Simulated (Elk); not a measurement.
# BP: convergence and level of theory in optics, part 2 of 2

Aim: to see which settings the spectrum of BP depends on, and what each costs.

Elk 11.2.3 (patched build); DFT, PBE, all-electron APW+lo, Dirac cores, scalar-relativistic bands, independent-particle optical response without local fields.

So far. Step 8 (Scissors of 1.5 eV): ε∞ goes from 9.27 to 7.64 and the main peak goes from 5.79 to 7.29 eV, at about the same cost with the bands' step included (this step alone took 1.4 s, against 1.4 s).

## Step 9: Scissors of 2 eV

The input, elk.in:

```
tasks
  121

optcomp
  1 1

xctype
  20

nempty
  12

lorbcnd
  .true.

rgkmax
  7.0

swidth
  0.0055124

wplot
  400 100 0
  0.0 0.51449

scissor
  0.073499

sppath
  './'

avec
  0.000000000000 4.287788576776 4.287788576776
  4.287788576776 0.000000000000 4.287788576776
  4.287788576776 4.287788576776 0.000000000000

atoms
  2
  'P.in'
  1
  0.750000000000 0.750000000000 0.750000000000   0.000 0.000 0.000
  'B.in'
  1
  0.000000000000 0.000000000000 0.000000000000   0.000 0.000 0.000

ngridk
  13 13 13
```

The run is started by

```
OMP_NUM_THREADS=4 elk
```

Output:

```text
┌─────────────────────────────────┐
│ Elk code version 11.2.3 started │
└─────────────────────────────────┘

Info(readinput): the functional depends on the density's gradient
 muffin-tin radial points multiplied by    2.00000
 (not where nrmtscf is given)

┌────────────────────┐
│ Current task : 121 │
└────────────────────┘
Info(checkmt): changed muffin-tin radius of species 1 (P) from   2.2000 to   2.0148
Info(checkmt): changed muffin-tin radius of species 2 (B) from   1.8000 to   1.6485

Info(findsymcrys): atomic basis shift (lattice) :
  0.2500000000      0.2500000000      0.2500000000
See GEOMETRY.OUT for new atomic positions

Info(dielectric):
 dielectric tensor written to EPSILON_ij.OUT
 optical conductivity written to SIGMA_ij.OUT
 for components
  i = 1, j = 1

┌──────────────────┐
│ Elk code stopped │
└──────────────────┘
```

Elapsed: 1.4 s, on 4 threads of Arm Neoverse V2, shared host; peak memory 0.04 GiB; 5.3 s of CPU time.

Read-outs, printed or worked out from the files:

| Property | Result |
| --- | --- |
| electronic dielectric constant ε∞, mean over x, y and z (by symmetry where fewer were run) | 7.239 |
| main peak of Im epsilon, first axis | 7.786 eV |

The Im ε has structure finer than the step of the table below, so its rows give means over 0.5 eV, whole bins alone (the curve runs from 0 to 14.0 eV). Peaks (eV: height): base run 5.77: 32.0, 6.65: 25.4; scissors of 2 eV 7.77: 32.0, 8.64: 25.4.

The runs together. Im ε against photon energy; means over each step:

```csv
photon energy (eV),base run,scissors of 2 eV
0.5,0.0369,0.0144
1.0,0.0780,0.0297
1.5,0.129,0.0465
2.0,0.202,0.0663
2.5,0.326,0.0907
3.0,0.637,0.122
3.5,2.18,0.167
4.0,5.09,0.234
4.5,7.62,0.352
5.0,11.2,0.660
5.5,23.3,2.21
6.0,24.4,5.10
6.5,22.2,7.64
7.0,15.0,11.2
7.5,8.60,23.3
8.0,5.63,24.4
8.5,5.41,22.3
9.0,6.17,15.0
9.5,4.57,8.61
10.0,3.08,5.64
10.5,1.92,5.42
11.0,2.00,6.17
11.5,2.10,4.57
12.0,2.02,3.09
12.5,1.60,1.92
13.0,1.12,2.00
13.5,1.18,2.10
```

ε∞ goes from 9.27 to 7.24 and the main peak goes from 5.79 to 7.79 eV, at about the same cost with the bands' step included (this step alone took 1.4 s, against 1.4 s).

## Step 10: Scissors of 3 eV

Edit elk.in of step 9 so:

```diff
@@ -26,3 +26,3 @@
 scissor
-  0.073499
+  0.110248
```

The run is started by

```
OMP_NUM_THREADS=4 elk
```

Output:

```text
┌─────────────────────────────────┐
│ Elk code version 11.2.3 started │
└─────────────────────────────────┘

Info(readinput): the functional depends on the density's gradient
 muffin-tin radial points multiplied by    2.00000
 (not where nrmtscf is given)

┌────────────────────┐
│ Current task : 121 │
└────────────────────┘
Info(checkmt): changed muffin-tin radius of species 1 (P) from   2.2000 to   2.0148
Info(checkmt): changed muffin-tin radius of species 2 (B) from   1.8000 to   1.6485

Info(findsymcrys): atomic basis shift (lattice) :
  0.2500000000      0.2500000000      0.2500000000
See GEOMETRY.OUT for new atomic positions

Info(dielectric):
 dielectric tensor written to EPSILON_ij.OUT
 optical conductivity written to SIGMA_ij.OUT
 for components
  i = 1, j = 1

┌──────────────────┐
│ Elk code stopped │
└──────────────────┘
```

The job ended after 1.4 s (4 threads; peak memory 0.04 GiB).

This step gave:

* electronic dielectric constant ε∞, mean over x, y and z (by symmetry where fewer were run): 6.569
* main peak of Im epsilon, first axis: 8.786 eV

The Im ε has structure finer than the step of the table below, so its rows give means over 0.25 eV, whole bins alone (the curve runs from 0 to 14.0 eV). Peaks (eV: height): base run 5.775: 32.0, 6.650: 25.4; scissors of 3 eV 8.785: 32.0, 9.625: 25.4.

The runs together. Table of Im ε by photon energy; means over each step:

| photon energy (eV) | base run | scissors of 3 eV |
| --- | --- | --- |
| 0.25 | 0.0181 | 0.00497 |
| 0.50 | 0.0367 | 0.00999 |
| 0.75 | 0.0564 | 0.0151 |
| 1.00 | 0.0777 | 0.0204 |
| 1.25 | 0.102 | 0.0259 |
| 1.50 | 0.129 | 0.0316 |
| 1.75 | 0.161 | 0.0378 |
| 2.00 | 0.201 | 0.0443 |
| 2.25 | 0.252 | 0.0514 |
| 2.50 | 0.321 | 0.0591 |
| 2.75 | 0.425 | 0.0676 |
| 3.00 | 0.607 | 0.0771 |
| 3.25 | 1.07 | 0.0878 |
| 3.50 | 2.01 | 0.100 |
| 3.75 | 4.18 | 0.114 |
| 4.00 | 5.11 | 0.130 |
| 4.25 | 5.38 | 0.150 |
| 4.50 | 7.54 | 0.173 |
| 4.75 | 9.94 | 0.202 |
| 5.00 | 10.6 | 0.239 |
| 5.25 | 15.1 | 0.287 |
| 5.50 | 23.1 | 0.354 |
| 5.75 | 30.8 | 0.455 |
| 6.00 | 24.0 | 0.634 |
| 6.25 | 18.4 | 1.10 |
| 6.50 | 23.0 | 2.03 |
| 6.75 | 21.6 | 4.21 |
| 7.00 | 14.5 | 5.13 |
| 7.25 | 11.7 | 5.40 |
| 7.50 | 8.50 | 7.56 |
| 7.75 | 6.01 | 9.96 |
| 8.00 | 5.69 | 10.6 |
| 8.25 | 5.08 | 15.1 |
| 8.50 | 5.35 | 23.1 |
| 8.75 | 6.29 | 30.8 |
| 9.00 | 6.45 | 24.0 |
| 9.25 | 5.13 | 18.5 |
| 9.50 | 4.61 | 23.0 |
| 9.75 | 3.88 | 21.6 |
| 10.00 | 3.09 | 14.5 |
| 10.25 | 2.36 | 11.7 |
| 10.50 | 1.90 | 8.51 |
| 10.75 | 1.69 | 6.02 |
| 11.00 | 2.02 | 5.70 |
| 11.25 | 2.19 | 5.09 |
| 11.50 | 2.09 | 5.36 |
| 11.75 | 2.03 | 6.30 |
| 12.00 | 2.02 | 6.45 |
| 12.25 | 1.99 | 5.14 |
| 12.50 | 1.59 | 4.62 |
| 12.75 | 1.18 | 3.89 |
| 13.00 | 1.11 | 3.10 |
| 13.25 | 1.12 | 2.36 |
| 13.50 | 1.23 | 1.91 |
| 13.75 | 1.10 | 1.70 |

ε∞ goes from 9.27 to 6.57 and the main peak goes from 5.79 to 8.79 eV, at about the same cost with the bands' step included (this step alone took 1.4 s, against 1.4 s).

## Step 11: RPA with local fields

The induced potential is part of this response.

This step: DFT, PBE, all-electron APW+lo, Dirac cores, scalar-relativistic bands, RPA, optical limit (Elk 11.2.3 (patched build)).

Edit elk.in of step 10 so:

```diff
@@ -1,3 +1,9 @@
 tasks
-  121
+  320
+
+fxctype
+  1
+
+gmaxrf
+  2.0
 
@@ -25,5 +31,2 @@
 
-scissor
-  0.110248
-
 sppath
```

The run is started by

```
OMP_NUM_THREADS=4 elk
```

Output:

```text
┌─────────────────────────────────┐
│ Elk code version 11.2.3 started │
└─────────────────────────────────┘

Info(readinput): the functional depends on the density's gradient
 muffin-tin radial points multiplied by    2.00000
 (not where nrmtscf is given)

┌────────────────────┐
│ Current task : 320 │
└────────────────────┘
Info(checkmt): changed muffin-tin radius of species 1 (P) from   2.2000 to   2.0148
Info(checkmt): changed muffin-tin radius of species 2 (B) from   1.8000 to   1.6485

Info(findsymcrys): atomic basis shift (lattice) :
  0.2500000000      0.2500000000      0.2500000000
See GEOMETRY.OUT for new atomic positions

Info(tddftlr):
 Dielectric tensor written to EPSILON_TDDFT_ij.OUT
 Inverse written to EPSINV_TDDFT_ij.OUT
 Macroscopic part written to EPSM_TDDFT_ij.OUT
 for components
  i = 1, j = 1

 Faraday angle parameters Δδ and Δβ written to FARADAY.OUT
 MOKE Kerr angle written to KERR_TDDFT.OUT
 Magnetic linear dichroism (MLD) spectrum written to MLD.OUT

 Note that the q-vector is zero and therefore the head of the
 tensor is a 3 × 3 matrix and the wings are 3 × ngrf matrices

┌──────────────────┐
│ Elk code stopped │
└──────────────────┘
```

Wall time 35 s (4 threads); peak memory 0.04 GiB.

Numbers from this step:

* electronic dielectric constant ε∞, mean over x, y and z (by symmetry where fewer were run): 8.823
* main peak of Im epsilon, first axis: 5.803 eV

The runs together. The Im ε by photon energy; read off at these points:

```csv
photon energy (eV),base run,RPA with local fields
0.00,0,-
0.50,0.0367,0.0342
1.00,0.0776,0.0722
1.50,0.129,0.120
2.00,0.201,0.186
2.50,0.320,0.297
3.00,0.597,0.553
3.50,1.93,1.78
4.00,4.99,4.62
4.50,7.41,6.79
5.00,10.4,9.56
5.50,23.0,20.7
5.77,31.9,29.4
5.81,31.9,29.6
6.00,23.7,22.5
6.50,23.2,21.0
6.65,25.4,24.0
7.00,14.3,14.2
7.50,8.47,8.71
8.00,5.72,5.62
8.50,5.39,4.98
9.00,6.62,6.62
9.50,4.65,4.80
10.00,3.10,3.22
10.50,1.91,1.96
11.00,2.03,1.95
11.50,2.12,2.13
12.00,2.02,2.07
12.50,1.59,1.70
13.00,1.10,1.15
13.50,1.26,1.27
```

ε∞ goes from 9.27 to 8.82 and the main peak goes from 5.79 to 5.80 eV, at 2.9 times the base run's time with the bands' step included (this step alone took 35 s, against 1.4 s).

## Step 12: RPA with local fields with scissors of 0.5 eV

Local fields let the induced charge screen the field inside the cell, which as a rule lowers ε, most along directions where the density is uneven.

Edit elk.in of step 11 so:

```diff
@@ -31,2 +31,5 @@
 
+scissor
+  0.018375
+
 sppath
```

The run is started by

```
OMP_NUM_THREADS=4 elk
```

Output:

```text
┌─────────────────────────────────┐
│ Elk code version 11.2.3 started │
└─────────────────────────────────┘

Info(readinput): the functional depends on the density's gradient
 muffin-tin radial points multiplied by    2.00000
 (not where nrmtscf is given)

┌────────────────────┐
│ Current task : 320 │
└────────────────────┘
Info(checkmt): changed muffin-tin radius of species 1 (P) from   2.2000 to   2.0148
Info(checkmt): changed muffin-tin radius of species 2 (B) from   1.8000 to   1.6485

Info(findsymcrys): atomic basis shift (lattice) :
  0.2500000000      0.2500000000      0.2500000000
See GEOMETRY.OUT for new atomic positions

Info(tddftlr):
 Dielectric tensor written to EPSILON_TDDFT_ij.OUT
 Inverse written to EPSINV_TDDFT_ij.OUT
 Macroscopic part written to EPSM_TDDFT_ij.OUT
 for components
  i = 1, j = 1

 Faraday angle parameters Δδ and Δβ written to FARADAY.OUT
 MOKE Kerr angle written to KERR_TDDFT.OUT
 Magnetic linear dichroism (MLD) spectrum written to MLD.OUT

 Note that the q-vector is zero and therefore the head of the
 tensor is a 3 × 3 matrix and the wings are 3 × ngrf matrices

┌──────────────────┐
│ Elk code stopped │
└──────────────────┘
```

It took 35 s on 4 threads; peak memory 0.04 GiB; 2.2 min of CPU time.

Read-outs, printed or worked out from the files:

```
electronic dielectric constant ε∞, mean over x, y and z (by symmetry where fewer were run) : 8.243
main peak of Im epsilon, first axis                                                        : 6.303 eV
```

The runs together. Table of Im ε by photon energy; read off at these points:

```csv
photon energy (eV),base run,RPA with local fields with scissors of 0.5 eV
0.00,0,-
0.50,0.0367,0.0262
1.00,0.0776,0.0548
1.50,0.129,0.0888
2.00,0.201,0.133
2.50,0.320,0.198
3.00,0.597,0.307
3.50,1.93,0.561
4.00,4.99,1.79
4.50,7.41,4.63
5.00,10.4,6.80
5.50,23.0,9.57
5.77,31.9,14.2
6.00,23.7,20.7
6.30,18.4,29.6
6.50,23.2,22.5
6.65,25.4,16.8
7.00,14.3,21.0
7.17,12.4,24.0
7.50,8.47,14.3
8.00,5.72,8.73
8.50,5.39,5.63
9.00,6.62,4.99
9.50,4.65,6.63
10.00,3.10,4.81
10.50,1.91,3.23
11.00,2.03,1.96
11.50,2.12,1.96
12.00,2.02,2.14
12.50,1.59,2.07
13.00,1.10,1.71
13.50,1.26,1.15
```

ε∞ goes from 9.27 to 8.24 and the main peak goes from 5.79 to 6.30 eV, at 2.9 times the base run's time with the bands' step included (this step alone took 35 s, against 1.4 s). Kernel and scissors change together here, so their effects are mixed.

## Step 13: RPA with local fields with scissors of 1 eV

Edit elk.in of step 12 so:

```diff
@@ -32,3 +32,3 @@
 scissor
-  0.018375
+  0.036749
```

The run is started by

```
OMP_NUM_THREADS=4 elk
```

Output:

```text
┌─────────────────────────────────┐
│ Elk code version 11.2.3 started │
└─────────────────────────────────┘

Info(readinput): the functional depends on the density's gradient
 muffin-tin radial points multiplied by    2.00000
 (not where nrmtscf is given)

┌────────────────────┐
│ Current task : 320 │
└────────────────────┘
Info(checkmt): changed muffin-tin radius of species 1 (P) from   2.2000 to   2.0148
Info(checkmt): changed muffin-tin radius of species 2 (B) from   1.8000 to   1.6485

Info(findsymcrys): atomic basis shift (lattice) :
  0.2500000000      0.2500000000      0.2500000000
See GEOMETRY.OUT for new atomic positions

Info(tddftlr):
 Dielectric tensor written to EPSILON_TDDFT_ij.OUT
 Inverse written to EPSINV_TDDFT_ij.OUT
 Macroscopic part written to EPSM_TDDFT_ij.OUT
 for components
  i = 1, j = 1

 Faraday angle parameters Δδ and Δβ written to FARADAY.OUT
 MOKE Kerr angle written to KERR_TDDFT.OUT
 Magnetic linear dichroism (MLD) spectrum written to MLD.OUT

 Note that the q-vector is zero and therefore the head of the
 tensor is a 3 × 3 matrix and the wings are 3 × ngrf matrices

┌──────────────────┐
│ Elk code stopped │
└──────────────────┘
```

It took 36 s on 4 threads; peak memory 0.04 GiB; 2.2 min of CPU time.

Numbers from this step:

- electronic dielectric constant ε∞, mean over x, y and z (by symmetry where fewer were run): 7.748
- main peak of Im epsilon, first axis: 6.803 eV

The runs together. The Im ε by photon energy; read off at these points:

```csv
photon energy (eV),base run,RPA with local fields with scissors of 1 eV
0.000,0,-
0.250,0.0181,0.0102
0.500,0.0367,0.0206
0.750,0.0563,0.0314
1.000,0.0776,0.0428
1.250,0.101,0.0550
1.500,0.129,0.0683
1.750,0.161,0.0832
2.000,0.201,0.100
2.250,0.251,0.120
2.500,0.320,0.143
2.750,0.422,0.171
3.000,0.597,0.206
3.250,1.03,0.251
3.500,1.93,0.313
3.750,4.20,0.406
4.000,4.99,0.567
4.250,5.37,0.970
4.500,7.41,1.80
4.750,9.95,3.87
5.000,10.4,4.63
5.250,14.9,4.97
5.500,23.0,6.80
5.750,31.7,9.14
6.000,23.7,9.58
6.250,18.1,13.7
6.500,23.2,20.7
6.650,25.4,26.2
6.750,21.9,29.1
6.790,19.8,29.6
7.000,14.3,22.5
7.250,11.7,16.6
7.500,8.47,21.0
7.665,6.29,24.1
7.750,5.92,21.9
8.000,5.72,14.3
8.250,5.07,11.6
8.500,5.39,8.75
8.750,6.34,6.03
9.000,6.62,5.64
9.250,5.02,4.91
9.500,4.65,4.99
9.750,3.89,5.92
10.000,3.10,6.65
10.250,2.35,5.09
10.500,1.91,4.83
10.750,1.66,4.07
11.000,2.03,3.24
11.250,2.22,2.50
11.500,2.12,1.97
11.750,2.02,1.64
12.000,2.02,1.96
12.250,2.04,2.22
12.500,1.59,2.14
12.750,1.16,2.06
13.000,1.10,2.08
13.250,1.12,2.11
13.500,1.26,1.71
13.750,1.10,1.27
```

ε∞ goes from 9.27 to 7.75 and the main peak goes from 5.79 to 6.80 eV, at 2.9 times the base run's time with the bands' step included (this step alone took 36 s, against 1.4 s). Kernel and scissors change together here, so their effects are mixed.

## Step 14: Runs side by side

Times include the step that made the bands; memory is that of the last step alone.

Times are for 4 threads of Arm Neoverse V2, shared host. The runs compared:

```
no.                                            run  electronic dielectric constant ε∞, mean over x, y and z (by symmetry where fewer were run)  main peak of Im epsilon, first axis (eV)  time  memory (GiB)
  1                          independent particles                                                                                       9.265                                     5.786  18 s          0.04
  2                            scissors of 0.25 eV                                                                                       8.938                                     6.036  18 s          0.04
  3                             scissors of 0.5 eV                                                                                       8.638                                     6.286  18 s          0.04
  4                            scissors of 0.75 eV                                                                                       8.361                                     6.536  18 s          0.04
  5                               scissors of 1 eV                                                                                       8.104                                     6.786  18 s          0.04
  6                             scissors of 1.5 eV                                                                                       7.642                                     7.286  18 s          0.04
  7                               scissors of 2 eV                                                                                       7.239                                     7.786  18 s          0.04
  8                               scissors of 3 eV                                                                                       6.569                                     8.786  18 s          0.04
  9                          RPA with local fields                                                                                       8.823                                     5.803  52 s          0.04
 10  RPA with local fields with scissors of 0.5 eV                                                                                       8.243                                     6.303  52 s          0.04
 11    RPA with local fields with scissors of 1 eV                                                                                       7.748                                     6.803  53 s          0.04
```

## Step 15: Outcome

```
electronic dielectric constant ε∞, mean over x, y and z (by symmetry where fewer were run) (independent particles) : 9.27
main peak of Im epsilon, first axis                                                                                : 5.79 eV
```

**Reading.** ε∞ moves most in “scissors of 3 eV” (-29 %), “scissors of 2 eV” (-22 %) and “scissors of 1.5 eV” (-18 %). On the mesh the gap is 1.27 eV and the least direct gap 3.41 eV, so on this mesh the band edges lie at different points. Across the runs of step 14 the electronic dielectric constant ε∞, mean over x, y and z (by symmetry where fewer were run) runs from 6.57 (scissors of 3 eV) to 9.27 (independent particles), while the wall time spans a factor of 2.9. In the base spectrum excitons and phonon-assisted transitions are missing, and so are local fields; PBE gaps are as a rule too small, which pulls the onset down and ε∞ up. The sum runs over mesh points, so small or evenly spaced maxima can still be ripples of the mesh.

[Machine, clock and banner lines and Python warnings are left out of the logs.]

[Logs are printed without paths, hosts, clocks, repeated set-up lines and the standing remarks that a program may print on its own settings, such as how far it seeks lower states.]

[Hosts, paths, dates, database ids (printed as entryN), source tags and the programs' standing remarks are cut or masked in the printed files.]
